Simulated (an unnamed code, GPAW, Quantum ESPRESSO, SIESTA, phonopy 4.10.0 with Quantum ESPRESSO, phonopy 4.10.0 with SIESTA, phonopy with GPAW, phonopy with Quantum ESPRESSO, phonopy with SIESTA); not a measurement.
# KBr (Fm-3m): bases and programs for finite displacements

How far do programs and bases agree on the phonons of KBr (Fm-3m)?

Main program and level: Quantum ESPRESSO 7.5; DFT LDA, scalar-relativistic, plane waves, PseudoDojo norm-conserving pseudopotentials (first level).

Most raw output is cut from this account.

### Step 1. Set-up

It takes space group Fm-3m (No. 225, cubic). Conventional cell: a = 6.600 Å, b = 6.600 Å, c = 6.600 Å, α = 90.00°, β = 90.00°, γ = 90.00°. Nearest to K lie 6 Br at 3.30 Å. Br has 6 K at 3.30 Å nearest. Farther neighbours and most contacts between anions are not listed.

Structure file:

```cif
data_structure
_symmetry_space_group_name_H-M 'P 1'
_symmetry_Int_Tables_number 1
_cell_length_a 4.6669
_cell_length_b 4.6669
_cell_length_c 4.6669
_cell_angle_alpha 60.000
_cell_angle_beta 60.000
_cell_angle_gamma 60.000
_cell_volume 71.87
loop_
_atom_site_label
_atom_site_type_symbol
_atom_site_fract_x
_atom_site_fract_y
_atom_site_fract_z
_atom_site_occupancy
K1 K 0.00000 0.00000 0.00000 1
Br2 Br 0.50000 0.50000 0.50000 1
```

### Step 2. A probe with smearing

A cheap run with smearing and empty bands tells whether the crystal has a gap, which sets the smearing width and the k meshes later on.

This step: DFT LDA, scalar-relativistic, plane waves, PAW; PAW set soft_1 (unnamed code).

File input.yaml:

```yaml
crystal:
  lattice:
    - [-3.3, 0.0, 3.3]
    - [0.0, 3.3, 3.3]
    - [-3.3, 3.3, 0.0]
  atoms:
    - { symbol: K, position: [0.0, 0.0, 0.0] }
    - { symbol: Br, position: [0.5, 0.5, 0.5] }
kpoints:
  mp_grid: { grid: [6, 6, 6] }
hamiltonian:
  xc: lda
  pseudopotentials: { kind: paw, paw: { folder: soft_1 }, xc_functional: pbe }
scf:
  occupations: { method: gaussian, width: 0.1 }
output:
  forces: true
  stress: true
  eigenvalues: true
```

Run with:

```
$ dft run input.yaml --threads 4 --pin off --max-ram 9216MiB --backend cpu --events-out ev --progress --plain --runs-dir out
```

Elapsed: 1.8 s, on 4 threads of Arm Neoverse V1, shared host; peak memory 0.34 GiB; 2 s of CPU time.

Worked out from the results:

| Quantity | Value |
| --- | --- |
| pressure | -1.642 GPa |
| gap on the k-mesh | 4.031 eV |
| volume per atom | 35.94 Å³ |

A gap of 4.0 eV opens on this mesh, so the crystal is taken as an insulator; the start stands at -1.6 GPa.

### Step 3. Relaxing the cell, Quantum ESPRESSO LDA

A level has its own equilibrium cell, which is sought here; levels that aren't relaxed below take the first one's cell. Plane waves with PseudoDojo NC potentials: the basis doesn't move with the atoms and converges with the cutoff.

This step: DFT LDA, scalar-relativistic, plane waves, PseudoDojo norm-conserving pseudopotentials (Quantum ESPRESSO 7.5).

File relax.py:

```python
import os
import numpy as np
from ase.io import read, write
from ase.calculators.espresso import Espresso, EspressoProfile
from ase.constraints import FixSymmetry
from ase.optimize import BFGS
from ase.filters import FrechetCellFilter

def calculator(label):
    return Espresso(profile=EspressoProfile(command='mpirun -n 4 pw.x -nk 4', pseudo_dir=os.path.abspath('pseudo')), directory=label,
                    pseudopotentials={'K': 'K.upf', 'Br': 'Br.upf'}, kpts=(6, 6, 6),
                    input_data=dict(ecutwfc=75.0, ecutrho=300.0, occupations='smearing', smearing='gaussian', degauss=0.002, conv_thr=1e-10,
                                    mixing_beta=0.7, electron_maxstep=200, tprnfor=True, tstress=True))

atoms = read('POSCAR')
atoms.set_constraint(FixSymmetry(atoms, symprec=1e-3))
atoms.calc = calculator('relax')
opt = BFGS(FrechetCellFilter(atoms), trajectory='relax.traj')
if not opt.run(fmax=0.002, steps=80):
    raise RuntimeError('relaxation not converged')
print('cell', atoms.cell.cellpar().round(4), 'volume per atom', round(atoms.get_volume() / len(atoms), 4))
```

File POSCAR:

```
K  Br
 1.0000000000000000
    -3.2999999999999998    0.0000000000000000    3.2999999999999998
     0.0000000000000000    3.2999999999999998    3.2999999999999998
    -3.2999999999999998    3.2999999999999998    0.0000000000000000
 K   Br 
   1   1
Direct
 -0.0000000000000000  0.0000000000000000 -0.0000000000000000
  0.5000000000000000  0.5000000000000000  0.5000000000000000
```

Run with:

```
$ python relax.py
```

Relaxation path:

| step | energy less that of the first step (eV) | volume (Å³) |
| --- | --- | --- |
| 1 | 0.0000 | 71.87 |
| 2 | -0.0057 | 71.30 |
| 3 | -0.0403 | 63.47 |
| 4 | -0.0417 | 64.79 |
| 5 | -0.0417 | 64.62 |

| conventional cell, symmetrised | before | after | change |
| --- | --- | --- | --- |
| a (Å) | 6.600 | 6.370 | -3.5 % |
| b (Å) | 6.600 | 6.370 | -3.5 % |
| c (Å) | 6.600 | 6.370 | -3.5 % |
| volume (Å³/atom) | 35.94 | 32.31 | -10.1 % |

The relaxed structure:

```
CELL_PARAMETERS angstrom
-3.18497 0.00000 3.18497
0.00000 3.18497 3.18497
-3.18497 3.18497 0.00000
ATOMIC_POSITIONS crystal
K 0.00000 0.00000 0.00000
Br 0.50000 0.50000 0.50000
```

Numbers from this step:

```yaml
volume_per_atom: 32.31 Å³
```

The cutoff is raised for this step, since the stress converges more slowly than the forces and a low one would shrink the cell.

### Step 4. Displaced cells, Quantum ESPRESSO LDA (own cell)

Moving one atom of a 2×2×2 supercell by 0.01 Å and reading all forces gives a row of force constants; symmetry keeps the number of cells small.

File forces.py:

```python
import os
import numpy as np
from ase.io import read, write
from ase.calculators.espresso import Espresso, EspressoProfile
from glob import glob

def calculator(label):
    return Espresso(profile=EspressoProfile(command='mpirun -n 4 pw.x -nk 4', pseudo_dir=os.path.abspath('pseudo')), directory=label,
                    pseudopotentials={'K': 'K.upf', 'Br': 'Br.upf'}, kpts=(3, 3, 3),
                    input_data=dict(ecutwfc=64.0, ecutrho=256.0, occupations='smearing', smearing='gaussian', degauss=0.002, conv_thr=1e-10,
                                    mixing_beta=0.7, electron_maxstep=200, tprnfor=True, tstress=False))

forces = []
for name in sorted(glob('POSCAR-*')):
    atoms = read(name, format='vasp')
    atoms.calc = calculator(name.replace('POSCAR', 'disp'))
    forces.append(atoms.get_forces())
    print(name, 'energy', round(atoms.get_potential_energy(), 6), 'eV  largest force', round(float(abs(forces[-1]).max()), 5), 'eV/A', flush=True)
np.save('forces.npy', np.array(forces))
```

File POSCAR:

```
K  Br
 1.0000000000000000
    -3.1849701000000001    0.0000000000000000    3.1849701000000001
     0.0000000000000000    3.1849701000000001    3.1849701000000001
    -3.1849701000000001    3.1849701000000006    0.0000000000000000
 K   Br 
   1   1
Direct
 -0.0000000000000000  0.0000000000000000 -0.0000000000000000
  0.5000000000000000  0.4999999999999999  0.5000000000000000
```

File displace.py:

```python
import phonopy
from phonopy.interface.calculator import read_crystal_structure, write_supercells_with_displacements

cell, info = read_crystal_structure('POSCAR', interface_mode='vasp')
ph = phonopy.Phonopy(cell, supercell_matrix=[2, 2, 2], primitive_matrix='P')
ph.generate_displacements(distance=0.01)
write_supercells_with_displacements('vasp', ph.supercell, ph.supercells_with_displacements)
ph.save('phonopy_disp.yaml')
print(len(ph.supercells_with_displacements), 'displaced supercells of', len(ph.supercell), 'atoms')
```

Run with:

```
$ python displace.py
$ python forces.py
```

The largest force component is 0.015 eV/Å.

### Step 5. Force constants by phonopy, Quantum ESPRESSO LDA (own cell)

Forces over shifts give the constants, symmetry fills in the rest, and the drift of the forces is removed so that the acoustic modes vanish at Γ. Only wavevectors that fit the supercell are exact.

File phonons.py:

```python
import numpy as np
import phonopy

ph = phonopy.load('phonopy_disp.yaml', produce_fc=False, is_nac=False)
f = np.load('forces.npy')
ph.forces = f - f.mean(axis=1, keepdims=True)
ph.produce_force_constants()
ph.symmetrize_force_constants()
ph.run_mesh([2, 2, 2], is_gamma_center=True)
for q, w, x in zip(ph.mesh.qpoints, ph.mesh.weights, ph.mesh.frequencies):
    print('q', np.round(q, 4), 'weight', w, 'THz', np.round(x, 3))
ph.run_mesh([15, 15, 15], is_gamma_center=True)
ph.run_thermal_properties(temperatures=[100, 300], cutoff_frequency=0.05)
for t, F, S, C in zip(*ph.thermal_properties.thermal_properties):
    print(f'T {t:.0f} K  F {F:.3f} kJ/mol  S {S:.3f} J/K/mol  Cv {C:.3f} J/K/mol')
```

Run with:

```
$ python phonons.py
```

Worked out from the results:

```yaml
share_of_modes_beyond_3i_cm_minus1_on_the_dense_interpolated_mesh: 0
mean_frequency: 98.3 cm⁻¹
debye_temperature_second_moment: 194 K
logarithmic_mean_frequency: 90.8 cm⁻¹
lowest_frequency_on_the_path: 0 cm⁻¹
highest_optical_zone_centre_mode_no_lo_to_term: 130.1 cm⁻¹
lowest_optical_zone_centre_mode: 130.1 cm⁻¹
lowest_mode_on_the_q_mesh_acoustic_ones_at_the_zone_centre_apart: 39.42 cm⁻¹
zero_point_energy_per_atom: 18.28 meV
heat_capacity_at_300_k: 24.43 J/(mol atoms K)
vibrational_entropy_at_300_k: 45.96 J/(mol atoms K)
```

No LO-TO term; unit eigenvectors of the mass-weighted matrix. The modes at Γ (shares of kinetic energy by element, %):

| mode | frequency (cm⁻¹) | symmetry | K % | Br % |
| --- | --- | --- | --- | --- |
| 1 | 0.0 | T1u | 33 | 67 |
| 2 | 0.0 | T1u | 33 | 67 |
| 3 | 0.0 | T1u | 33 | 67 |
| 4 | 130.1 | T1u | 67 | 33 |
| 5 | 130.1 | T1u | 67 | 33 |
| 6 | 130.1 | T1u | 67 | 33 |

Displacements in mode 5 (130.1 cm⁻¹), the largest set to 1:
```
K1   0.00  0.00  1.00
Br2  0.00  0.00 -0.49
```

Frequencies (cm⁻¹) at each irreducible wavevector; negative means imaginary. Frequencies by wavevector:

| q (fractions) | star | mode 1 | mode 2 | mode 3 | mode 4 | mode 5 | mode 6 |
| --- | --- | --- | --- | --- | --- | --- | --- |
| 0 0 0 | 1 | 0 | 0 | 0 | 130.1 | 130.1 | 130.1 |
| -0.5 0 0 | 4 | 79.36 | 79.36 | 97.33 | 110.4 | 110.4 | 154.7 |
| -0.5 -0.5 0 | 3 | 39.42 | 39.42 | 70.09 | 134.7 | 134.7 | 141.5 |

Phonopy, no LO-TO term. The phonon branches at the labelled points (cm⁻¹):

| point | branch 1 | branch 2 | branch 3 | branch 4 | branch 5 | branch 6 |
| --- | --- | --- | --- | --- | --- | --- |
| Γ | 0 | 0 | 0 | 130 | 130 | 130 |
| halfway | 35 | 35 | 83 | 123 | 135 | 135 |
| X | 39 | 39 | 70 | 135 | 135 | 142 |
| halfway | 45 | 51 | 69 | 132 | 135 | 142 |
| U | 58 | 66 | 71 | 124 | 137 | 142 |
| jump to K | 58 | 66 | 71 | 124 | 137 | 142 |
| halfway | 43 | 65 | 82 | 113 | 137 | 137 |
| Γ | 0 | 0 | 0 | 130 | 130 | 130 |
| halfway | 49 | 49 | 70 | 124 | 124 | 142 |
| L | 79 | 79 | 97 | 110 | 110 | 155 |
| halfway | 70 | 70 | 86 | 115 | 129 | 148 |
| W | 60 | 60 | 82 | 119 | 140 | 140 |
| halfway | 48 | 61 | 68 | 129 | 137 | 142 |
| X | 39 | 39 | 70 | 135 | 135 | 142 |

Phonopy on the run's constants, 15x15x15 mesh, Gaussian sigma 2.0 cm-1. Phonon density of states against wavenumber; read off at these points; values in 1/cm⁻¹/cell:

| wavenumber (cm⁻¹) | Br | K |
| --- | --- | --- |
| -5.0 | 4.5e-6 | 4.5e-6 |
| 0.0 | 1.2e-4 | 5.9e-5 |
| 5.0 | 1.0e-5 | 0 |
| 10.0 | 4.4e-4 | 2.2e-4 |
| 15.0 | 9.8e-4 | 4.7e-4 |
| 20.0 | 0.00190 | 8.8e-4 |
| 25.0 | 0.00344 | 0.00158 |
| 30.0 | 0.00472 | 0.00207 |
| 35.0 | 0.00918 | 0.00389 |
| 40.0 | 0.0195 | 0.00786 |
| 45.0 | 0.0279 | 0.0107 |
| 50.0 | 0.0300 | 0.0108 |
| 55.0 | 0.0347 | 0.0115 |
| 60.0 | 0.0436 | 0.0131 |
| 65.0 | 0.0525 | 0.0135 |
| 70.0 | 0.0582 | 0.0118 |
| 75.0 | 0.0664 | 0.00814 |
| 80.0 | 0.0501 | 0.00462 |
| 83.5 | 0.0565 | 0.00476 |
| 85.0 | 0.0552 | 0.00421 |
| 90.0 | 0.0273 | 0.00213 |
| 95.0 | 0.00513 | 3.8e-4 |
| 100.0 | 2.1e-4 | 1.0e-5 |
| 105.0 | 7.0e-5 | 0.00197 |
| 110.0 | 0.00254 | 0.0265 |
| 115.0 | 0.00803 | 0.0486 |
| 120.0 | 0.0112 | 0.0547 |
| 125.0 | 0.0127 | 0.0453 |
| 130.0 | 0.0184 | 0.0559 |
| 135.0 | 0.0260 | 0.0856 |
| 136.4 | 0.0247 | 0.0878 |
| 140.0 | 0.0188 | 0.0841 |
| 145.0 | 0.00792 | 0.0550 |
| 150.0 | 0.00152 | 0.0262 |
| 155.0 | 1.1e-4 | 0.00542 |
| 160.0 | 0 | 3.9e-5 |
| 165.0 | 0 | 0 |

Harmonic thermodynamic functions per atom, summed by phonopy over a mesh off the zone centre; melting is ignored. Thermodynamic functions:

| T (K) | F_vib (meV/atom) | S (J/mol-atom/K) | C_V (J/mol-atom/K) |
| --- | --- | --- | --- |
| 0 | 18.28 | 0 | 0 |
| 50 | 16.86 | 8.261 | 13.61 |
| 100 | 9.27 | 20.48 | 20.89 |
| 200 | -20.85 | 36.17 | 23.81 |
| 300 | -63.73 | 45.96 | 24.43 |
| 400 | -115.2 | 53.02 | 24.65 |
| 500 | -173.1 | 58.54 | 24.76 |
| 600 | -236.2 | 63.06 | 24.81 |
| 700 | -303.6 | 66.88 | 24.85 |
| 800 | -374.7 | 70.2 | 24.87 |
| 900 | -449 | 73.13 | 24.89 |
| 1000 | -526.2 | 75.76 | 24.9 |

The lowest mode on the 2×2×2 mesh, acoustic ones at Γ apart, lies at 39 cm⁻¹.

### Step 6. Relaxing the cell, SIESTA LDA DZ

A level has its own equilibrium cell, which is sought here; levels that aren't relaxed below take the first one's cell. Strictly confined atomic orbitals (DZ) keep the basis small; forces then carry an error of the basis and a ripple from the real-space grid.

This step: DFT LDA, numerical atomic orbitals (DZ), PseudoDojo norm-conserving pseudopotentials converted to PSML (SIESTA 5.4.2).

File relax.py:

```python
import os
import numpy as np
from ase.io import read, write
from ase.units import Rydberg
from ase.calculators.siesta import Siesta
from ase.calculators.siesta.parameters import Species
from ase.constraints import FixSymmetry
from ase.optimize import BFGS
from ase.filters import FrechetCellFilter

def calculator(label):
    return Siesta(label='siesta', directory=label, command='mpirun -n 4 siesta < PREFIX.fdf > PREFIX.out', xc='PW92', basis_set='DZ',
                  energy_shift=0.002 * Rydberg, mesh_cutoff=800 * Rydberg, spin='non-polarized', pseudo_path=os.path.abspath('pseudo'), symlink_pseudos=True,
                  species=[Species(symbol=e, basis_set='DZ', pseudopotential=e + '.psml') for e in ['K', 'Br']],
                  fdf_arguments={'kgrid.MonkhorstPack': ['6 0 0 0.0', '0 6 0 0.0', '0 0 6 0.0'], 'SCF.DM.Tolerance': 1e-6, 'MaxSCFIterations': 200, 'SCF.MustConverge': True,
                                 'ElectronicTemperature': '0.01 eV', 'SCF.Mixer.Weight': 0.2, 'SCF.Mixer.History': 8, 'Diag.ParallelOverK': True,
                                 'Grid.CellSampling': ['0.5 0.5 0.0', '0.5 0.0 0.5', '0.0 0.5 0.5']})

atoms = read('POSCAR')
atoms.set_constraint(FixSymmetry(atoms, symprec=1e-3))
atoms.calc = calculator('relax')
opt = BFGS(FrechetCellFilter(atoms), trajectory='relax.traj')
if not opt.run(fmax=0.002, steps=80):
    raise RuntimeError('relaxation not converged')
print('cell', atoms.cell.cellpar().round(4), 'volume per atom', round(atoms.get_volume() / len(atoms), 4))
```

POSCAR is that of step 4.

Run with:

```
$ python relax.py
```

Step by step:

| step | energy less that of the first step (eV) | volume (Å³) |
| --- | --- | --- |
| 1 | 0.0000 | 64.62 |
| 2 | -0.0016 | 64.90 |
| 3 | -0.0078 | 67.11 |
| 4 | -0.0079 | 67.24 |

| conventional cell, symmetrised | before | after | change |
| --- | --- | --- | --- |
| a (Å) | 6.370 | 6.455 | +1.3 % |
| b (Å) | 6.370 | 6.455 | +1.3 % |
| c (Å) | 6.370 | 6.455 | +1.3 % |
| volume (Å³/atom) | 32.31 | 33.62 | +4.1 % |

Final coordinates:

```
K Br
1.0
    -3.22744    0.00000    3.22744
     0.00000    3.22744    3.22744
    -3.22744    3.22744    0.00000
K Br
1 1
Cartesian
  0.0000 0.0000 0.0000
  -3.2274 3.2274 3.2274
```

Numbers from this step:

- volume per atom: 33.62 Å³

Its volume is 4.1 % above that of the first level, more than one functional should allow: the basis or the potentials of one of the two are at fault.

### Step 7. Displaced cells, SIESTA LDA DZ (own cell)

File forces.py:

```python
import os
import numpy as np
from ase.io import read, write
from ase.units import Rydberg
from ase.calculators.siesta import Siesta
from ase.calculators.siesta.parameters import Species
from glob import glob

def calculator(label):
    return Siesta(label='siesta', directory=label, command='mpirun -n 4 siesta < PREFIX.fdf > PREFIX.out', xc='PW92', basis_set='DZ',
                  energy_shift=0.002 * Rydberg, mesh_cutoff=800 * Rydberg, spin='non-polarized', pseudo_path=os.path.abspath('pseudo'), symlink_pseudos=True,
                  species=[Species(symbol=e, basis_set='DZ', pseudopotential=e + '.psml') for e in ['K', 'Br']],
                  fdf_arguments={'kgrid.MonkhorstPack': ['3 0 0 0.0', '0 3 0 0.0', '0 0 3 0.0'], 'SCF.DM.Tolerance': 1e-6, 'MaxSCFIterations': 200, 'SCF.MustConverge': True,
                                 'ElectronicTemperature': '0.01 eV', 'SCF.Mixer.Weight': 0.2, 'SCF.Mixer.History': 8, 'Diag.ParallelOverK': True,
                                 'Grid.CellSampling': ['0.5 0.5 0.0', '0.5 0.0 0.5', '0.0 0.5 0.5']})

forces = []
for name in sorted(glob('POSCAR-*')):
    atoms = read(name, format='vasp')
    atoms.calc = calculator(name.replace('POSCAR', 'disp'))
    forces.append(atoms.get_forces())
    print(name, 'energy', round(atoms.get_potential_energy(), 6), 'eV  largest force', round(float(abs(forces[-1]).max()), 5), 'eV/A', flush=True)
np.save('forces.npy', np.array(forces))
```

File POSCAR:

```
K  Br
 1.0000000000000000
    -3.2274391999999983    0.0000000000000000    3.2274391999999983
     0.0000000000000000    3.2274391999999987    3.2274391999999983
    -3.2274391999999983    3.2274391999999983    0.0000000000000000
 K   Br 
   1   1
Direct
 -0.0000000000000000  0.0000000000000000 -0.0000000000000000
  0.5000000000000000  0.4999999999999999  0.4999999999999999
```

displace.py is that of step 4.

Run with:

```
$ python displace.py
$ python forces.py
```

Worked out from the results:

* net force left over, by displaced cell: 2.00e-5, 5.00e-5 eV/Å

The largest force components lie between 0.017 and 0.019 eV/Å.

### Step 8. Force constants by phonopy, SIESTA LDA DZ (own cell)

phonons.py is that of step 5.

Run with:

```
$ python phonons.py
```

Numbers from this step:

```
mean frequency                                                     : 109.6 cm⁻¹
Debye temperature (second moment)                                  : 217 K
logarithmic mean frequency                                         : 100.7 cm⁻¹
highest optical zone-centre mode (no LO-TO term)                   : 145.2 cm⁻¹
lowest optical zone-centre mode                                    : 145.2 cm⁻¹
lowest mode on the q mesh (acoustic ones at the zone centre apart) : 44.53 cm⁻¹
zero-point energy per atom                                         : 20.38 meV
heat capacity at 300 K                                             : 24.30 J/(mol atoms K)
vibrational entropy at 300 K                                       : 43.45 J/(mol atoms K)
```

No LO-TO term; unit eigenvectors of the mass-weighted matrix. The modes at Γ (shares of kinetic energy by element, %):

| mode | frequency (cm⁻¹) | symmetry | K % | Br % |
| --- | --- | --- | --- | --- |
| 1 | 0.0 | T1u | 33 | 67 |
| 2 | 0.0 | T1u | 33 | 67 |
| 3 | 0.0 | T1u | 33 | 67 |
| 4 | 145.2 | T1u | 67 | 33 |
| 5 | 145.2 | T1u | 67 | 33 |
| 6 | 145.2 | T1u | 67 | 33 |

Frequencies (cm⁻¹) at each irreducible wavevector; negative means imaginary. Frequencies by wavevector:

| q (fractions) | star | mode 1 | mode 2 | mode 3 | mode 4 | mode 5 | mode 6 |
| --- | --- | --- | --- | --- | --- | --- | --- |
| 0 0 0 | 1 | 0 | 0 | 0 | 145.2 | 145.2 | 145.2 |
| -0.5 0 0 | 4 | 86.83 | 86.83 | 105 | 122 | 122 | 166.7 |
| -0.5 -0.5 0 | 3 | 44.53 | 44.53 | 84.38 | 152.7 | 152.7 | 168.9 |

Phonopy, no LO-TO term. Phonon branches along the path, in cm⁻¹:

| point | branch 1 | branch 2 | branch 3 | branch 4 | branch 5 | branch 6 |
| --- | --- | --- | --- | --- | --- | --- |
| Γ | 0 | 0 | 0 | 145 | 145 | 145 |
| halfway | 35 | 35 | 91 | 143 | 149 | 149 |
| X | 44 | 44 | 84 | 153 | 153 | 169 |
| halfway | 51 | 56 | 83 | 150 | 153 | 168 |
| U | 66 | 78 | 78 | 141 | 153 | 164 |
| jump to K | 66 | 78 | 78 | 141 | 153 | 164 |
| halfway | 44 | 71 | 88 | 128 | 151 | 152 |
| Γ | 0 | 0 | 0 | 145 | 145 | 145 |
| halfway | 53 | 53 | 75 | 138 | 138 | 156 |
| L | 87 | 87 | 105 | 122 | 122 | 167 |
| halfway | 78 | 78 | 94 | 129 | 146 | 164 |
| W | 70 | 70 | 90 | 133 | 161 | 161 |
| halfway | 54 | 67 | 81 | 145 | 155 | 167 |
| X | 44 | 44 | 84 | 153 | 153 | 169 |

The phonon density of states has structure finer than the step of the table below, so its rows give means over 10 cm⁻¹, whole bins alone (the curve runs from -10 to 184 cm⁻¹). Peaks (cm⁻¹: height): Br 82.6: 0.0723, 92.3: 0.0612, 148.3: 0.0198; K 59.4: 0.0103, 132.5: 0.0541, 153.2: 0.0760, 161.7: 0.0830.

Phonopy on the run's constants, 15x15x15 mesh, Gaussian sigma 2.0 cm-1. Table of phonon density of states by wavenumber; means over each step; values in 1/cm⁻¹/cell:

| wavenumber (cm⁻¹) | Br | K |
| --- | --- | --- |
| 0 | 6.1e-5 | 2.8e-5 |
| 10 | 5.1e-4 | 2.5e-4 |
| 20 | 0.00198 | 9.3e-4 |
| 30 | 0.00481 | 0.00216 |
| 40 | 0.0119 | 0.00489 |
| 50 | 0.0234 | 0.00859 |
| 60 | 0.0299 | 0.00936 |
| 70 | 0.0407 | 0.00970 |
| 80 | 0.0613 | 0.00807 |
| 90 | 0.0566 | 0.00411 |
| 100 | 0.0195 | 0.00114 |
| 110 | 2.1e-4 | 9.3e-6 |
| 120 | 6.6e-4 | 0.0102 |
| 130 | 0.00657 | 0.0442 |
| 140 | 0.0120 | 0.0459 |
| 150 | 0.0186 | 0.0670 |
| 160 | 0.0101 | 0.0698 |
| 170 | 0.00134 | 0.0136 |

Harmonic thermodynamic functions per atom, summed by phonopy over a mesh off the zone centre; melting is ignored. Thermodynamic functions:

| T (K) | F_vib (meV/atom) | S (J/mol-atom/K) | C_V (J/mol-atom/K) |
| --- | --- | --- | --- |
| 0 | 20.38 | 0 | 0 |
| 50 | 19.2 | 7.009 | 12.15 |
| 100 | 12.52 | 18.4 | 20.05 |
| 200 | -15.2 | 33.73 | 23.54 |
| 300 | -55.51 | 43.45 | 24.3 |
| 400 | -104.3 | 50.48 | 24.58 |
| 500 | -159.6 | 55.98 | 24.71 |
| 600 | -220.1 | 60.49 | 24.78 |
| 700 | -284.8 | 64.32 | 24.82 |
| 800 | -353.2 | 67.63 | 24.85 |
| 900 | -424.8 | 70.56 | 24.87 |
| 1000 | -499.4 | 73.18 | 24.89 |

The top of the spectrum, reached at another wavevector, goes from 155 cm⁻¹ in the first level to 169 cm⁻¹, in a cell 4.1 % larger.

(Part 1 of 2 ends here.)

[Host names and launcher messages were left out of these logs when they were recorded.]

[Logs are printed without paths, hosts, clocks, repeated set-up lines and the standing remarks that a program may print on its own settings, such as how far it seeks lower states.]

[Hosts, paths, dates, database ids (printed as entryN), source tags and the programs' standing remarks are cut or masked in the printed files.]
